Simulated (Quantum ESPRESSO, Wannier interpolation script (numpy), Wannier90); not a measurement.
# BeCo: anisotropy of the anomalous Hall effect, part 2 of 2

Aim: see how the Hall vector of BeCo follows the direction of the moments.

Quantum ESPRESSO and Wannier90; PBE, plane waves, spinors with spin–orbit coupling; Wannier interpolation.

So far. Step 2 (Self-consistent run, Quantum ESPRESSO): The largest moment ends at 0.47 μB, far under the largest typed one. Step 7 (SCF on spinors, Quantum ESPRESSO): The largest moment ends at 0.47 μB, far under the largest typed one.

## Step 8: Wannier90

Level of this step: PBE plane-wave DFT on spinors with spin-orbit coupling, PseudoDojo norm-conserving fully relativistic potentials; Wannier functions (Wannier90).

Wannier90 is run for this member, with up to 200 localisation steps.

w.win

```
num_wann = 26
num_bands = 54
exclude_bands = 1-10
dis_win_max = 65.1
dis_froz_max = 18.09
dis_num_iter = 200
dis_conv_tol = 1e-7
dis_mix_ratio = 0.8
num_iter = 200
conv_tol = 1e-6
conv_window = 4
num_print_cycles = 50
guiding_centres = true
spinors = true
spn_formatted = true
write_u_matrices = true
begin projections
f=0.000000,0.000000,0.000000:s;p
f=0.500000,0.500000,0.500000:s;p;d
end projections
begin unit_cell_cart
ang
 2.60600000 0.00000000 0.00000000
 0.00000000 2.60600000 0.00000000
 0.00000000 0.00000000 2.60600000
end unit_cell_cart
begin atoms_frac
Be 0.00000000 0.00000000 0.00000000
Co 0.50000000 0.50000000 0.50000000
end atoms_frac
mp_grid = 5 5 5
begin kpoints
 0.0000000000 0.0000000000 0.0000000000
 0.0000000000 0.0000000000 0.2000000000
 0.0000000000 0.0000000000 0.4000000000
 ... (the rest of the uniform mesh)
end kpoints
```

Run with:

```console
OMP_NUM_THREADS=1 mpirun -n 4 wannier90.x w > wannier90.out
```

Output:

```text
[excerpt: banners, tables of k-points and intermediate centres left out]
                                    SYSTEM
                                    ------
                              Lattice Vectors (Ang)
                    a_1     2.606000   0.000000   0.000000
                    a_2     0.000000   2.606000   0.000000
                    a_3     0.000000   0.000000   2.606000
                   Unit Cell Volume:      17.69796  (Ang^3)
                        Reciprocal-Space Vectors (Ang^-1)
                    b_1     2.411046   0.000000   0.000000
[...]
 All done: wannier90 exiting
```

This step gave:

```yaml
gauge_invariant_spread: 13.61 Å²
diagonal_spread: 0.003430 Å²
off_diagonal_spread: 4.108 Å²
total_spread: 17.72 Å²
```

## Step 9: Interpolation on dense meshes

The same sums are made on Wannier90's model.

berry.in

```
seed = w
model = wannier90
reduce_mesh = true
fermi_energy = 15.08905
temperature = 200
threads = 4
electrons = 11
moments = -0.016 -0.016 -0.016  0.270 0.270 0.270
meshes = 40 40 40  80 80 80  120 120 120
outer_window = 5.27 65.1
frozen_window = 5.27 18.09
l_leaves_out = 2 4  # p shells of the metals
broadening = 0.1
plane = -0.5 -0.5 -0.0  1 0 0  0 1 0
plane_points = 61
node_window = 0.2
node_mesh = 14
```

Run with:

```console
python berry.py berry.in
```

Output:

```text
Wannier interpolation of Berry-phase quantities

 bands 54, functions 26, k-points 125 (5 5 5), neighbours 6
 states in the outer window: 48 to 53; frozen: 12 to 14
 subspace: Omega_I = 13.6052 A^2 [...]; least singular value of the projections 3.12e-01; [...]; share on the trial orbitals 0.9831
 total spread 17.7167 A^2
   n      centre (A)                     spread (A^2)
   1    0.2803   -0.1550    0.2461     0.6521
   2   -0.1899   -0.3210    0.1578     0.6524
   3    0.0712   -0.1123   -0.3813     0.6525
   4   -0.0405   -0.0070   -0.3930     0.6572
   5   -0.3687   -0.1219    0.1113     0.6514
   6    0.3939   -0.0159    0.0874     0.6530
[...]
sums are averaged over 12 operations of the point group (6 with time reversal)
 Fermi level of the model for 11 electrons at 200 K: 15.0646 eV (-24 meV from the typed one)
 model ready after 11 s

 anomalous Hall conductivity at the Fermi level (S/cm)
   mesh            T = 0: yz          zx          xy    |  T: yz          zx          xy       seconds   points summed
   40   40   40        161.8       161.8       161.8  |       162.8       162.8       162.8      20.8     64000
   80   80   80        252.6       252.6       252.6  |       173.5       173.5       173.5      17.3     52125
  120  120  120        162.8       162.8       162.8  |       163.9       163.9       163.9      53.1    164125
 mesh 40 40 40: spin Hall z:xy x:yz y:zx     185.0     185.0     185.0; orbital    1510.1    1510.1    1510.1; Nernst   0.057   0.057   0.057
 mesh 80 80 80: spin Hall z:xy x:yz y:zx     172.9     172.9     172.9; orbital    1508.7    1508.7    1508.7; Nernst   0.108   0.108   0.108
 mesh 120 120 120: spin Hall z:xy x:yz y:zx     171.3     171.3     171.3; orbital    1506.9    1506.9    1506.9; Nernst   0.021   0.021   0.021
 largest part removed by the averaging on the shifted mesh 40 40 40 (noise of model and mesh): ahc 6, shc 24, ohc 8

 at the Fermi level, T = 200 K: states below 11.000, density of states 1.883 /eV a cell
 anomalous Nernst conductivity yz zx xy (A/(m K)):     0.021     0.021     0.021
 plasma energies xx yy zz (eV):    6.688    6.688    6.688
 spin moment of the model (muB):    0.249    0.249    0.249
 orbital moment about the atoms (muB):   0.0223   0.0223   0.0223
 spin Hall conductivity ((hbar/e) S/cm); rows current, columns field
   x         0.0      -17.0       17.0
            15.3      -28.5      171.3
           -15.3     -171.3       28.5
   y        28.5      -15.3     -171.3
            17.0        0.0      -17.0
           171.3       15.3      -28.5
   z       -28.5      171.3       15.3
          -171.3       28.5      -15.3
           -17.0       17.0        0.0
 orbital (atom-centred) Hall conductivity ((hbar/e) S/cm); rows current, columns field
   x         0.0      -15.7       15.7
             1.2       -6.7     1506.9
            -1.2    -1506.9        6.7
   y         6.7       -1.2    -1506.9
            15.7        0.0      -15.7
          1506.9        1.2       -6.7
   z        -6.7     1506.9        1.2
         -1506.9        6.7       -1.2
           -15.7       15.7        0.0
[...]
curvature map on 61 x 61 points: largest |Omega| x y z (A^2)       22.9       25.1        7.8

 touching points of neighbouring bands within 0.2 eV: 6 found (6 s; the search isn't exhaustive)
    k (fractional)              lower band  E-EF (eV)  Chern number
  -0.0470  -0.0486  -0.0471       10       0.138       +1
  -0.1374  -0.1929  -0.4988       11      -0.165       +1
   0.0487   0.0474   0.0481       10       0.136       -1
   0.4994  -0.1688  -0.1590       11      -0.159 line or unresolved
  -0.1645   0.4979  -0.1631       11      -0.158 line or unresolved
  -0.4985   0.1681   0.1597       11      -0.159 line or unresolved

 done after 112 s
```

Wall time 1.9 min (4 threads); peak memory 0.41 GiB.

The model could not be held against a path, so its sums are not taken as properties.

Read from the output:

| Quantity | Value |
| --- | --- |
| least singular value of the projections | 0.3124 |

## Step 10: Outcome

```
comparison : none obtained
```

**Reading.** Fewer than two runs gave values that stand (spin along (0.00, 0.00, 1.00): the model could not be checked on a path and spin along (0.58, 0.58, 0.58): the model could not be checked on a path), so the series gives no comparison.

[Logs and program files are shortened in this print: banners, set-up blocks, solver, clock and traceback lines can be left out without a mark of their own.]

[Logs are printed without paths, hosts, clocks, repeated set-up lines and the standing remarks that a program may print on its own settings, such as how far it seeks lower states.]

[Hosts, paths, dates, database ids (printed as entryN), source tags and the programs' standing remarks are cut or masked in the printed files.]

[Where a cell is said to come from a database of computed structures, the database is the Materials Project.]

[Lattice constants of own cells that a recipe calls measured were typed without a cited source.]

[This study's Quantum ESPRESSO runs used version 7.5.]
